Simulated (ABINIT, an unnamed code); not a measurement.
# AlOCl (Pmmn): changed settings of a GW run in ABINIT, part 2 of 2

Aim: change inputs of a GW run on AlOCl (Pmmn) and see what moves.

ABINIT 10.8.3; PBEsol and many-body steps on it, plane waves. Known limits of the many-body steps: not at the basis limit; coarse k mesh.

So far. Step 2 (Screening, 4×4×2 mesh, 125 bands, screening to 141.5 eV): Local fields lower ε∞ by 14 %. On a Γ-centred mesh this coarse the value itself is usually too large, while a short band sum pulls it down. Step 3 (Base): The gap on the mesh goes from 5.75 eV to 8.65 eV, a correction of +2.90 eV.

**4. Exchange cutoff**

Level of this step: G0W0 on PBEsol, plane waves, norm-conserving pseudopotentials (ABINIT).

File run.abi:

```
acell 3*1.0 Angstrom
rprim 
  3.141440150000 0.000000000000 0.000000000000
  0.000000000000 3.619023340000 0.000000000000
  0.000000000000 0.000000000000 7.925986600000
ntypat 3
znucl 13 17 8
natom 6
typat 1 1 2 2 3 3
xred 
  0.500000000000 0.000000000000 0.896373420000
  0.000000000000 0.500000000000 0.103626580000
  0.000000000000 0.000000000000 0.685550880000
  0.500000000000 0.500000000000 0.314449120000
  0.500000000000 0.500000000000 0.951388750000
  0.000000000000 0.000000000000 0.048611250000
pp_dirpath "pseudos"
pseudos "Al.upf, Cl.upf, O.upf"
ecut 36
ngkpt 4 4 2
nshiftk 1
shiftk 0 0 0
kptopt 1
chksymbreak 0
istwfk *1
occopt 1
irdwfk 1
optdriver 4
nband 125
gwcalctyp 0
ecutsigx 10.8
symsigma 1
nkptgw 2
kptgw 
  0.5000000000 0.0000000000 0.0000000000
  0.0000000000 0.0000000000 0.0000000000
bdgw 
  15 18
  15 18
ecuteps 5.2
irdscr 1
ppmodel 1
indata_prefix "in"
outdata_prefix "out"
tmpdata_prefix "tmp"
```

On the command line:

```sh
OMP_NUM_THREADS=1 mpirun -n 4 abinit run.abi > log
```

Log:

```text
.Version 10.8.3 of ABINIT. v10.8.2 released Aug 2026.

 Symmetries : space group Pm m n (# 59); Bravais oP (primitive ortho.)
[... echo of the input left out ...]
== DATASET  1 ==================================================================
-   mpi_nproc: 4, omp_nthreads: 1 (-1 if OMP is not activated)

--- !DatasetInfo
iteration_state: {dtset: 1, }
dimensions: {natom: 6, nkpt: 18, mband: 125, nsppol: 1, nspinor: 1, nspden: 1, mpw: 6344, }
cutoff_energies: {ecut:  36.0, pawecutdg:  -1.0, }
electrons: {nelect:   3.20000000E+01, charge:   0.00000000E+00, occopt:   1.00000000E+00, tsmear:   1.00000000E-02, }

 SIGMA: Calculation of the GW corrections

 Based on a program developped by R.W. Godby, V. Olevano, G. Onida, and L. Reining.
 Incorporated in ABINIT by V. Olevano, G.-M. Rignanese, and M. Torrent.
.Using double precision arithmetic ; gwpc =  8

[... cell and pseudopotentials left out ...]
--------------------------------------------------------------------------------

 ==== K-mesh for the wavefunctions ====
 Number of points in the irreducible wedge :    18
[... list of points left out ...]
 Together with  8 symmetry operations and time-reversal symmetry
 yields    32 points in the full Brillouin Zone.

 ==== Q-mesh for screening function ====
 Number of points in the irreducible wedge :    18
[... list of points left out ...]
 Together with  8 symmetry operations and time-reversal symmetry
 yields    32 points in the full Brillouin Zone.

 vcoul_init : cutoff-mode = AUXILIARY_FUNCTION
 q-points for optical limit:   1
     1)      0.000010    0.000020    0.000030
 setmesh: FFT mesh size selected  =    30x   32x   72
          total number of points  =        69120

 Number of electrons calculated from density =   32.0000; Expected =   32.0000
[...]
number of omega for Sigma on real axis              0
 max omega for Sigma on real axis  [eV]           0.00
 zcut for avoiding poles [eV]                     0.10

 EPSILON^-1 parameters (SCR file):
 dimension of the eps^-1 matrix on file            339
 dimension of the eps^-1 matrix used               339
 number of plane-waves for wavefunctions          6247
 number of bands                                   125
 number of q-points in IBZ                          18
 number of frequencies                               2
 number of real frequencies                          1
 number of imag frequencies                          1

 matrix elements of self-energy operator (all in [eV])

 Perturbative Calculation

--- !SelfEnergy_ee
iteration_state: {dtset: 1, }
kpoint     : [   0.500,    0.000,    0.000, ]
spin       : 1
KS_gap     :    6.924
QP_gap     :   10.197
Delta_QP_KS:    3.273
data: !SigmaeeData |
     Band     E0 <VxcDFT>   SigX SigC(E0)      Z dSigC/dE  Sig(E)    E-E0       E
       15   2.194 -14.573 -19.066   2.430   0.816  -0.226 -16.256  -1.683   0.510
       16   2.194 -14.573 -19.066   2.430   0.816  -0.226 -16.256  -1.683   0.510
       17   9.117 -11.582  -6.509  -3.190   0.844  -0.185  -9.992   1.590  10.707
[...]
--- !SelfEnergy_ee
iteration_state: {dtset: 1, }
kpoint     : [   0.000,    0.000,    0.000, ]
spin       : 1
KS_gap     :    5.982
QP_gap     :    8.653
Delta_QP_KS:    2.671
data: !SigmaeeData |
     Band     E0 <VxcDFT>   SigX SigC(E0)      Z dSigC/dE  Sig(E)    E-E0       E
[...]
17   7.944 -11.467  -6.674  -3.329   0.848  -0.179 -10.225   1.241   9.185
       18   9.101 -10.147  -4.885  -3.545   0.854  -0.172  -8.681   1.465  10.566

== END DATASET(S) ==============================================================
================================================================================

 -outvars: echo values of variables after computation  --------
           etotal      0.0000000000E+00
            nband         125
             nkpt          18
          spgroup          59
 [... the other variables as echoed above ...]

 Calculation completed.
```

Numbers from this step:

```yaml
g0w0_gap_on_the_points_computed: 8.653 eV
starting_gap_on_the_mesh: 5.750 eV
k_of_the_valence_top: 0, 0, 0
k_of_the_conduction_bottom: 0, 0, 0
z_at_the_valence_top: 0.817
z_at_the_conduction_bottom: 0.848
least_direct_g0w0_gap_on_the_computed_points: 8.653 eV
```

**5. Contour deformation on a plasmon-pole file**

run.abi: that of step 4 with these lines changed.

```diff
@@ -29,4 +29,4 @@
 nband 125
-gwcalctyp 0
-ecutsigx 10.8
+gwcalctyp 2
+ecutsigx 36
 symsigma 1
@@ -41,3 +41,2 @@
 irdscr 1
-ppmodel 1
 indata_prefix "in"
```

Log:

```text
.Version 10.8.3 of ABINIT. v10.8.2 released Aug 2026.

 Symmetries : space group Pm m n (# 59); Bravais oP (primitive ortho.)
================================================================================
 Values of the parameters that define the memory need of the present run
     intxc =       0    ionmov =       0      iscf =       7    lmnmax =       6
     lnmax =       6     mgfft =      90  mpssoang =       3    mqgrid =    4046
     natom =       6  nloc_mem =       1    nspden =       1   nspinor =       1
    nsppol =       1      nsym =       8    n1xccc =    2501    ntypat =       3
    occopt =       1   xclevel =       2
-    mband =         125        mffmem =           1         mkmem =           5
       mpw =        6344          nfft =      129600          nkpt =          18
================================================================================
  Rough estimation (10% accuracy) of disk space for files :
================================================================================

--------------------------------------------------------------------------------
------------- Echo of variables that govern the present computation ------------
--------------------------------------------------------------------------------
 -outvars: echo values of preprocessed input variables --------
            acell      1.8897261259E+00  1.8897261259E+00  1.8897261259E+00 Bohr

             bdgw          15      18      15      18
      chksymbreak           0
             ecut      3.60000000E+01 Hartree
          ecuteps      5.20000000E+00 Hartree
         ecutsigx      3.60000000E+01 Hartree
          ecutwfn      3.60000000E+01 Hartree
-          fftalg         312
        gwcalctyp           2
           irdscr           1
[...]
setmesh: FFT mesh size selected  =    36x   40x   81
          total number of points  =       116640

 Number of electrons calculated from density =   32.0000; Expected =   32.0000
 average of density, n =  0.052624
 r_s =    1.6554
 omega_plasma =   22.1282 [eV]

 === KS Band Gaps ===
  >>>> For spin  1
   Minimum direct gap =   5.9824 [eV], located at k-point      :   0.0000  0.0000  0.0000
   Fundamental gap    =   5.7498 [eV], Top of valence bands at :   0.5000  0.0000  0.0000
                                       Bottom of conduction at :   0.0000  0.0000  0.0000
 SIGMA fundamental parameters:
 CONTOUR DEFORMATION
 number of plane-waves for SigmaX                 6247
 number of plane-waves for SigmaC and W            339
 number of plane-waves for wavefunctions          6247
 number of bands                                   125
 number of independent spin polarizations            1
 number of spinorial components                      1
 number of k-points in IBZ                          18
 number of q-points in IBZ                          18
 number of symmetry operations                       8
 number of k-points in BZ                           32
 number of q-points in BZ                           32
 number of frequencies for dSigma/dE                 9
 frequency step for dSigma/dE [eV]                0.25
 number of omega for Sigma on real axis              0
 max omega for Sigma on real axis  [eV]           0.00
 zcut for avoiding poles [eV]                     0.10

 EPSILON^-1 parameters (SCR file):
 dimension of the eps^-1 matrix on file            339
 dimension of the eps^-1 matrix used               339
 number of plane-waves for wavefunctions          6247
 number of bands                                   125
 number of q-points in IBZ                          18
 number of frequencies                               2
 number of real frequencies                          1
 number of imag frequencies                          1

 matrix elements of self-energy operator (all in [eV])

 Perturbative Calculation

--- !ERROR
message: |
    Fatal error

--- !ERROR
message: |
    Fatal error

--- from the log ---
Fatal error
```

The run stopped with an error.

The fault put into this input: contour deformation on a plasmon-pole file.

**6. The runs together**

```
            run   mesh  bands  screening cutoff (eV)  DFT gap (eV)  gap on the mesh (eV)  direct (eV)  ε∞ used
           base  4×4×2    125                  141.5         5.750                 8.648        8.677     2.85
exchange cutoff  4×4×2    125                  141.5         5.750                 8.653        8.653     2.85
```

**7. Summary of results**

| Item | Value |
| --- | --- |
| base | 8.648 eV |
| exchange cutoff | 8.653 eV |
| known limits | not at the basis limit; coarse k mesh |

**Reading.** Exchange cutoff: +0.005 eV against base (keys changed: ecutsigx). Bands and cutoff are finite, so the gap is not at the basis limit. The miss can reach some tenths of an eV and take either sign; the mesh is an error of its own. In the G0W0 runs levels were corrected at 2 k points alone, so a gap called «on the mesh» is the least over those, and an edge elsewhere would be missed. The 4×4×2 mesh is coarse for this cell, which bears on the long-range parts of exchange and screening.

[Paths, hosts, dates, memory and timing lines, banners, echoed tables and standing remarks are left out of the program output.]

[Logs are printed without paths, hosts, clocks, repeated set-up lines and the standing remarks that a program may print on its own settings, such as how far it seeks lower states.]

[Runs of the session that timed out or met a known fault of the program may be left out.]

[Hosts, paths, dates, database ids (printed as entryN), source tags and the programs' standing remarks are cut or masked in the printed files.]

[G0W0 gaps are taken among the corrected bands and points alone; a level outside them can change the order at an edge.]

[Where the unnamed code stands beside ABINIT at settings called matched, ABINIT's density can come from a denser mesh and the files from another edition; pairs whose starting gaps differed by over 0.03 eV were left out, so agreement reads better than it is.]
